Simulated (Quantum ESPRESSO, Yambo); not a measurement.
# Excitons of GaAs (P6_3mc) on ever denser meshes, part 2 of 4

Aim: the absorption spectrum of GaAs (P6_3mc) with electron-hole interaction, and what each part of the kernel does.

Quantum ESPRESSO 7.5 and Yambo 5.3.0; LDA and many-body steps on it, plane waves. Known limits of the many-body steps: not at the basis limit; mesh may overstate the screening; screening runs away on this mesh; no spin-orbit coupling; coarse k mesh; bindings not settled in the k mesh.

So far. Step 4 (Screening and self-energy, 6×6×4 mesh, 106 bands …): The gap on the mesh goes from 0.23 eV to 1.09 eV, a correction of +0.85 eV. Step 5 (Empty states on the mesh, 6×6×4 mesh, 65 bands): On this mesh the gap is 0.235 eV.

**7. Excitons**

Optical absorption needs the electron-hole interaction, solved here in a basis of vertical transitions on the mesh.

This step: Bethe-Salpeter equation on LDA with a scissors shift, plane waves, norm-conserving pseudopotentials.

The input, bse3.in:

```
optics
bss
bse
em1s
dipoles
rim_cut
RandQpts= 1000000
RandGvec= 1 RL
Chimod= "HARTREE"
BSKmod= "SEX"
BSEmod= "resonant"
BSSmod= "d"
BSENGexx= 20 Ry
BSENGBlk= 4 Ry
% BSEQptR
 1 | 1 |
%
% BSEBands
 39 | 48 |
%
% BEnRange
 0 | 3 | eV
%
% BDmRange
 0.1 | 0.1 | eV
%
BEnSteps= 61
% BLongDir
 1 | 0 | 0 |
%
% BndsRnXs
 27 | 65 |
%
NGsBlkXs= 4 Ry
% LongDrXs
 1 | 1 | 1 |
%
% KfnQP_E
 0.853 | 1.0 | 1.0 |
%
WRbsWF
FFTGvecs= 47 Ry
```

The run is started by

```sh
OMP_NUM_THREADS=1 mpirun -n 4 yambo -F bse3.in -J bse3 -C bse3 > bse3.log
```

Log:

```text
 Yambo, version 5.3.0

 [02] CORE Variables Setup
 =========================

  [... cell, symmetries and grids as in the set-up ...]

  [02.05] Energies & Occupations
  ==============================

  [X] === General ===
  [X] Electronic Temperature                        :  0.000000  0.000000 [eV K]
  [X] Bosonic    Temperature                        :  0.000000  0.000000 [eV K]
  [X] Finite Temperature mode                       : no
  [X] El. density                                   :  0.96738E+24 [cm-3]
  [X] Fermi Level                                   :  9.514924 [eV]

  [X] === Gaps and Widths ===
  [X] Conduction Band Min                           :  0.234979 [eV]
  [X] Valence Band Max                              :  0.000000 [eV]
  [X] Filled Bands                                  :   44
  [X] Empty Bands                                   :   45   65
  [X] Direct Gap                                    :  0.234979 [eV]
  [X] Direct Gap localized at k                     :  1
  [X] Indirect Gap                                  :  0.234979 [eV]
  [X] Indirect Gap between kpts                     :  1  1
  [X] Last valence band width                       :  2.838107 [eV]
  [X] 1st conduction band width                     :  2.631242 [eV]

 [03] Transferred momenta grid and indexing
 ==========================================

 [BZ sampling] Q-grid is User defined and/or read from the database

 IBZ Q-points                                      :  24
 BZ  Q-points                                      :  144

 K/Q-points units:
 rlu = crystal or reduced units; cc = cartesian coordinates; iku = interal k-units

 Q [ 1]         [rlu]:  0.000000  0.000000  0.000000
 Q [ 2]         [rlu]:  0.000000  0.000000  0.250000
 Q [ 3]         [rlu]:  0.000000  0.000000 -0.500000
 Q [ 4]         [rlu]: -0.16137E-17  0.16667       0.0000
 Q [ 5]         [rlu]: -0.16137E-17  0.16667      0.25000
 Q [ 6]         [rlu]: -0.16137E-17  0.16667     -0.50000
 Q [ 7]         [rlu]: -0.32275E-17  0.33333       0.0000
 Q [ 8]         [rlu]: -0.32275E-17  0.33333      0.25000
 Q [ 9]         [rlu]: -0.32275E-17  0.33333     -0.50000
 Q [10]         [rlu]:  0.48412E-17 -0.50000       0.0000
     [... 12 further rows ...]
 Q [23]         [rlu]:  0.32275E-17 -0.33333      0.25000
 Q [24]         [rlu]: -0.166667 -0.333333  0.250000

  [03.01] X + BSE indexes
  =======================

   [03.01.01] Sigma indexes
   ========================

 [04] Coloumb potential Random Integration (RIM)
 ===============================================

  [04.01] RIM initialization
  ==========================

  * Diagonal components only detected *

  8 x (sBL volume)        :  0.022448 [a.u.]
  sBZ random points       :  1000000
  Points outside the sBZ  :   7994252
  RL volume               :  0.404070 [a.u.]
  Integrated volume       :  0.404360 [a.u.]

  [04.02] RIM integrals
  =====================

  Gamma point sphere radius             :  0.051170 [a.u.]
  Points outside the sphere             :   799562
  [Int_sBZ(q=0) 1/q^2]*(Vol_sBZ)^(-1/3) =:  7.689155
                                 should be <:  7.795600

  Summary of Coulomb integrals for non-metallic bands |Q|[au] RIM/Bare

  Q [1] 0.100000E-4 0.986346 * Q [2] 0.126210 0.984596
  Q [4] 0.160227 1.087431 * Q [5] 0.203965 1.045777
  Q [22] 0.203965 1.045016 * Q [3] 0.252419 1.004626
  Q [13] 0.277521 1.030559 * Q [6] 0.298978 1.012494
  Q [14] 0.304872 1.022812 * Q [7] 0.320454 1.022867
  Q [23] 0.344412 1.017689 * Q [8] 0.344412 1.018143
[...]
Q [18] 0.493380 1.008517 * Q [11] 0.496974 1.009144
  Q [12] 0.542927 1.007157 * Q [19] 0.555042 1.008207
  Q [20] 0.569211 1.007522 * Q [21] 0.609744 1.006246

 [WARNING] [BS] User bands 39-48 break level degeneracy

 [05] External/Internal QP corrections
 =====================================

 [QP_apply] Action to be applied: USER defined scissor

  [05.01]  QP corrections report
  ==============================

  [K+QP] === General ===
[...]
[K+QP] Direct Gap localized at k                  :  1
  [K+QP] Indirect Gap                               :  1.087979 [eV]
  [K+QP] Indirect Gap between kpts                  :  1  1
  [K+QP] Last valence band width                    :  2.838107 [eV]
  [K+QP] 1st conduction band width                  :  2.631242 [eV]

  [coarse-grid] Minimum Bare Gap        [ev]:  0.234979
  [coarse-grid] Minimum Gap Correction  [ev]:  0.853000

  Eqp @ K [ 1]
  -183.9136 -183.9136 -142.9208 -142.9208 -127.8412 -127.8411 -127.8342 -127.8342
  -127.8342 -127.8342  -94.1355  -94.1355  -94.1331  -94.1331  -94.1329  -94.1329
  -35.36528 -35.36510 -35.36039 -35.36039 -35.35983 -35.35983 -35.35105 -35.35105
  -35.35060 -35.35060 -15.05917 -14.98264 -14.97847 -14.97847 -14.96624 -14.96624
  -14.91250 -14.91249 -14.90050 -14.90050 -12.84279 -11.12246  -6.76323  -1.24828
   -1.24828    -0.190729    -0.208957E-7   0.00000      1.08798      1.40507      4.28585      4.28585
[...]
16.93812
  Eqp @ K [ 2]
[...]
17.48204
  Eqp @ K [ 3]
[...]
16.36862
  Eqp @ K [ 4]
[...]
17.82798
  Eqp @ K [ 5]
[...]
17.48579
  Eqp @ K [ 6]
[...]
18.33292
  Eqp @ K [ 7]
[...]
17.38515
  Eqp @ K [ 8]
[...]
17.79113
  Eqp @ K [ 9]
[...]
13.04423  13.04423  14.88221  14.88222  17.02014  17.02015  17.29144  17.29145
   17.86378
  -127.8342 -127.8342  -94.1356  -94.1355  -94.1331  -94.1330  -94.1330  -94.1330
     [... 117 further rows ...]
   12.69555  13.57737  14.09109  14.76189  15.57823  16.56511  17.26025  17.87564
   18.53863

 [06] Dipoles
 ============

  [06.01] Setup: observables and procedures
  =========================================

  [WARNING] [x,Vnl] slows the Dipoles computation. To neglect it rename the ns.kb_pp file

  [WARNING] [r,Vnl^pseudo] included in position and velocity dipoles.

  [WARNING] In case H contains other non local terms, these are neglected

 [07] Static Dielectric Matrix
 =============================

 [WR./bse3//ndb.em1s]------------------------------------------------------------
  Brillouin Zone Q/K grids (IBZ/BZ)                :   24  144   24  144
  RL vectors                                       :   3405 [WF]
  Coulomb cutoff potential                         : none
  Electronic Temperature                           :  0.000000 [K]
  Bosonic    Temperature                           :  0.000000 [K]
  Static diel. fun.  energies                      : Slater exchange(X)+Perdew & Wang(C)
  wavefunctions                                    : Slater exchange(X)+Perdew & Wang(C)
  Global Gauge                                     : length
  X matrix size                                    :   99
  X band range                                     :   27   65
  X e/h energy range                               : -1.000000 -1.000000 [eV]
  X Time ordering                                  : T
  X Hxc Kernel                                     : HARTREE
  X Drude frequency                                :  0.000000  0.000000
  X poles                                          :  100.0000 [o/o]
  RL vectors in the sum                            :   3405
  [r,Vnl] included                                 : yes
  Field direction                                  :  0.577350E-5  0.577350E-5  0.577350E-5
  BZ energy Double Grid                            : no
  BZ energy DbGd points                            : 0
  BZ Q point size factor                           : -1.000000
  X Optical Averaged directions                    : none

 [08] Bethe Salpeter Equation driver
 ===================================

  [08.01] Bethe Salpeter Equation @q1
  ===================================

   [08.01.01] Transition pre-analysis @q1
   ======================================

   [08.01.02] Transition Groups build-up @q1
   =========================================

   [BSK] Transition groups (total):   48
   [BSK] Size (resonant):   3456
   [BSK]         (total):   3456
   [BSK] N. of matrices :  1

   [08.01.03] Loading Dipoles @q1
   ==============================

   [08.01.04] Independent Particles properties @q1
   ===============================================

   ==========================================================

   [BSE] Exchange components :   953
   [BSE] Correlation components :    99   465

    [08.01.05.01] Screened interaction header I/O
    =============================================

    [08.01.05.02] Main kernel loop
    ==============================

    [08.01.05.03] Wave-Function Phases
    ==================================

    [BSE] WF phases found       :  55.45139 [o/o]

   [08.01.06] BSE solver(s) @q1
   ============================

   [08.01.07] Diago Solver @q1
   ===========================

 [11] Game Over & Game summary
```

This step gave:

| Property | Result |
| --- | --- |
| transitions in the window | 3456 |
| direct gap of the transition levels | 1.088 eV |
| lowest state | 1.082 eV |
| first strong exciton (over a fiftieth of the strongest listed) | 1.082 eV |
| binding of the lowest state below the direct gap | 0.005721 eV |
| Coulomb term of one mesh cell | 0.01408 eV |

The binding is 0.41 times the screened Coulomb term of one mesh cell (0.01 eV), so it is not shown settled.

The lowest state lies at 1.082 eV, 0.006 eV under the direct gap.

Lines within 3 meV are set at the lowest of them, and the highest group, which the list may cut short, is left out. Exciton lines, with heights relative to the strongest:

```tsv
position (eV)	lines merged	strength, relative
1.082	2	100
1.272	1	0.0
1.395	2	0.0
1.594	1	0.0
1.823	2	0.0
1.838	2	0.0
2.330	2	0.0
2.619	2	11
2.665	2	1.5
2.673	2	0.0
2.704	4	0.7
```

Field along x; broadening 0.1 eV; transition window only. Limits: finite bands, cutoff and mesh; screening runs away on this mesh; no spin-orbit coupling; exciton not shown settled in the k mesh. The ε₂ by photon energy; read off at these points:

```tsv
photon energy (eV)	BSE	no electron-hole interaction
0.00	2.76	2.64
0.15	3.67	3.50
0.30	5.13	4.89
0.45	7.70	7.33
0.55	10.7	10.1
0.70	19.9	18.8
0.85	48.2	44.9
1.00	183	168
1.10	298	294
1.15	210	215
1.30	53.9	54.5
1.45	21.7	21.6
1.55	14.0	13.8
1.70	8.65	8.38
1.85	6.19	5.86
2.00	5.11	4.64
2.15	5.00	4.23
2.30	6.35	4.69
2.45	12.7	7.31
2.55	28.4	13.6
2.65	40.5	28.9
2.70	31.4	31.9
2.85	18.5	22.6
3.00	11.0	10.7
```

The program warns that the window of bands cuts a degenerate level, which breaks the symmetry of states and spectrum.

**8. Triplet (no exchange term)**

bse4.in, as its differences from bse3.in of step 7:

```diff
@@ -12,3 +12,3 @@
 BSSmod= "d"
-BSENGexx= 20 Ry
+BSENGexx= 1 RL
 BSENGBlk= 4 Ry
```

The run is started by

```sh
OMP_NUM_THREADS=1 mpirun -n 4 yambo -F bse4.in -J bse4,bse3_W -C bse4 > bse4.log
```

Log:

```text
 Yambo, version 5.3.0

 [02] CORE Variables Setup
 =========================

  [... cell, symmetries and grids as in the set-up ...]

  [02.05] Energies & Occupations
  ==============================

  [X] === General ===
  [X] Electronic Temperature                        :  0.000000  0.000000 [eV K]
  [X] Bosonic    Temperature                        :  0.000000  0.000000 [eV K]
  [X] Finite Temperature mode                       : no
  [X] El. density                                   :  0.96738E+24 [cm-3]
  [X] Fermi Level                                   :  9.514924 [eV]

  [X] === Gaps and Widths ===
  [X] Conduction Band Min                           :  0.234979 [eV]
  [X] Valence Band Max                              :  0.000000 [eV]
  [X] Filled Bands                                  :   44
  [X] Empty Bands                                   :   45   65
  [X] Direct Gap                                    :  0.234979 [eV]
  [X] Direct Gap localized at k                     :  1
  [X] Indirect Gap                                  :  0.234979 [eV]
  [X] Indirect Gap between kpts                     :  1  1
  [X] Last valence band width                       :  2.838107 [eV]
  [X] 1st conduction band width                     :  2.631242 [eV]

 [03] Transferred momenta grid and indexing
 ==========================================

 IBZ Q-points                                      :  24
 BZ  Q-points                                      :  144

 K/Q-points units:
 rlu = crystal or reduced units; cc = cartesian coordinates; iku = interal k-units

 Q [ 1]         [rlu]:  0.000000  0.000000  0.000000
 Q [ 2]         [rlu]:  0.000000  0.000000  0.250000
 Q [ 3]         [rlu]:  0.000000  0.000000 -0.500000
[...]
[K+QP] Conduction Band Min                        :  1.087979 [eV]
  [K+QP] Valence Band Max                           :  0.000000 [eV]
  [K+QP] Filled Bands                               :   44
  [K+QP] Empty Bands                                :   45   65
  [K+QP] Direct Gap                                 :  1.087979 [eV]
  [K+QP] Direct Gap localized at k                  :  1
  [K+QP] Indirect Gap                               :  1.087979 [eV]
  [K+QP] Indirect Gap between kpts                  :  1  1
  [K+QP] Last valence band width                    :  2.838107 [eV]
  [K+QP] 1st conduction band width                  :  2.631242 [eV]

  [coarse-grid] Minimum Bare Gap        [ev]:  0.234979
  [coarse-grid] Minimum Gap Correction  [ev]:  0.853000

  Eqp @ K [ 1]
  -183.9136 -183.9136 -142.9208 -142.9208 -127.8412 -127.8411 -127.8342 -127.8342
  -127.8342 -127.8342  -94.1355  -94.1355  -94.1331  -94.1331  -94.1329  -94.1329
  -35.36528 -35.36510 -35.36039 -35.36039 -35.35983 -35.35983 -35.35105 -35.35105
[...]
16.93812
  Eqp @ K [ 2]
[...]
17.48204
  Eqp @ K [ 3]
[...]
16.36862
[...]
Eqp @ K [ 8]
[...]
Eqp @ K [ 9]
[...]
17.86378
  -127.8342 -127.8342  -94.1356  -94.1355  -94.1331  -94.1330  -94.1330  -94.1330
     [... 117 further rows ...]
   12.69555  13.57737  14.09109  14.76189  15.57823  16.56511  17.26025  17.87564
   18.53863

 [06] Dipoles
 ============

  [06.01] Setup: observables and procedures
  =========================================

  [WARNING] [r,Vnl^pseudo] included in position and velocity dipoles.

  [WARNING] In case H contains other non local terms, these are neglected

 [07] Static Dielectric Matrix
 =============================

    [08.01.05.02] Main kernel loop
    ==============================

    [08.01.05.03] Wave-Function Phases
    ==================================

    [BSE] WF phases found       :  55.45139 [o/o]

   [08.01.06] BSE solver(s) @q1
   ============================

   [08.01.07] Diago Solver @q1
   ===========================

 [11] Game Over & Game summary
```

The lowest triplet lies at 1.077 eV; without spin-orbit coupling triplets are dark, so no spectrum is read.

The program warns that the window of bands cuts a degenerate level, which breaks the symmetry of states and spectrum.

**9. Empty states on the mesh, 9×9×6 mesh, 65 bands**

This step: Quantum ESPRESSO 7.5; DFT, LDA, plane waves, norm-conserving pseudopotentials.

The input, pw.in:

```
&control
  calculation = 'nscf'
  prefix = 'x'
  outdir = 'o'
  pseudo_dir = 'pseudo'
/
&system
  ibrav = 0
  nat = 4
  ntyp = 2
  ecutwfc = 104.0
  nbnd = 65
  force_symmorphic = .true.
/
&electrons
  conv_thr = 1e-9
  electron_maxstep = 80
  diago_full_acc = .true.
  diago_thr_init = 5e-6
/
ATOMIC_SPECIES
  Ga 69.723 Ga.upf
  As 74.922 As.upf
CELL_PARAMETERS angstrom
  3.9935904432 0.0000000000 0.0000000000
  -1.9967952216 3.4585507761 0.0000000000
  0.0000000000 0.0000000000 6.5861091900
ATOMIC_POSITIONS crystal
  Ga 0.3333333333 0.6666666667 1.0000000000
  Ga 0.6666666667 0.3333333333 0.5000000000
  As 0.3333333333 0.6666666667 0.3740159000
  As 0.6666666667 0.3333333333 0.8740159000
K_POINTS automatic
  9 9 6 0 0 0
```

The run is started by

```sh
OMP_NUM_THREADS=1 mpirun -n 4 pw.x -nk 4 -in pw.in > pw.out
```

Log:

```text
[banner, memory and clock lines left out]
Program PWSCF v.7.5 starts

     Atomic positions and unit cell read from directory:
     o/x.save/

     Message from routine setup:
     using ibrav=0 with symmetry is DISCOURAGED, use correct ibrav instead

     G-vector sticks info

     bravais-lattice index     =            0
     lattice parameter (alat)  =       7.5468  a.u.
     unit-cell volume          =     613.8796 (a.u.)^3
     number of atoms/cell      =            4
     number of atomic types    =            2
     number of electrons       =        88.00
[...]
25.9184

          k = 0.0000 0.0000 0.2021 ( 11020 PWs)   bands (ev):

  -174.3987-174.3987-133.4059-133.4059-118.3262-118.3262-118.3193-118.3193
  -118.3192-118.3192 -84.6207 -84.6206 -84.6181 -84.6181 -84.6181 -84.6181
[...]
13.8358  14.2482  14.2482  16.5765  17.2307  18.5600  18.5600  18.6418
    20.4667  20.8816  20.8816  21.2526  21.2526  22.5282  23.9546  23.9546
    25.5172

          k = 0.0000 0.0000-0.3032 ( 11044 PWs)   bands (ev):

     [... further k-points ...]

     highest occupied, lowest unoccupied level (ev):     9.5149    9.7499

     XML data file, pseudopotentials, collected wavefunctions
```

It took 53 s on 4 MPI ranks; peak memory 0.51 GiB.

Numbers from this step:

| Quantity | Value |
| --- | --- |
| gap | 0.2350 eV |
| k of the valence top | 0, 0, 0 |
| k of the conduction bottom | 0, 0, 0 |
| least direct gap | 0.2350 eV |
| k points computed | 62 |
| lowest point of the top converged band, above the valence top | 15.52 eV |

On this mesh the gap is 0.235 eV.

**10. Conversion and set-up**

This step: Yambo 5.3.0; conversion and set-up on LDA, plane waves, norm-conserving pseudopotentials.

The run is started by

```sh
(cd o/x.save; p2y > p2y.log; mv SAVE ../..); yambo > setup.log
```

Log:

```text
 Yambo, version 5.3.0

 [02] CORE Variables Setup
 =========================

  [02.01] Unit cells
  ==================

  Cell kind             :  HCP
  Atoms in the cell     :  Ga  As
  number of Ga atoms    :  2
  number of As atoms    :  2

  List of atomic masses
  Mass of Ga    :  69.72300
  Mass of As    :  74.92200

  List of atomic coordinates    : [cc]
  Ga1       : -0.37734E-09   4.3571       12.446      order 1
  Ga2       :  3.773396  2.178571  6.222971  order 2
  As1       : -0.37734E-09   4.3571       4.6550      order 3
[...]
Q [ 1]         [rlu]:  0.000000  0.000000  0.000000
 Q [ 2]         [rlu]:  0.000000  0.000000  0.166667
 Q [ 3]         [rlu]:  0.000000  0.000000  0.333333
[...]
Q [ 8]         [rlu]: -0.10758E-17  0.11111     -0.50000
 Q [ 9]         [rlu]: -0.21516E-17  0.22222       0.0000
 Q [10]         [rlu]: -0.21516E-17  0.22222      0.16667
     [... 38 further rows ...]
 Q [49]         [rlu]:  0.10758E-17 -0.11111      0.16667
 Q [50]         [rlu]:  0.10758E-17 -0.11111      0.33333

 Remaining 12 points informations can be written running with -fatlog

  [03.01] X indexes
  =================

   [03.01.01] Sigma indexes
   ========================

 [06] Game Over & Game summary
```

(Continued in part 3 of 4.)

[Paths, hosts, dates, memory and timing lines, banners, echoed tables and standing remarks are left out of the program output.]

[Logs are printed without paths, hosts, clocks, repeated set-up lines and the standing remarks that a program may print on its own settings, such as how far it seeks lower states.]

[Runs of the session that timed out or met a known fault of the program may be left out.]

[Hosts, paths, dates, database ids (printed as entryN), source tags and the programs' standing remarks are cut or masked in the printed files.]
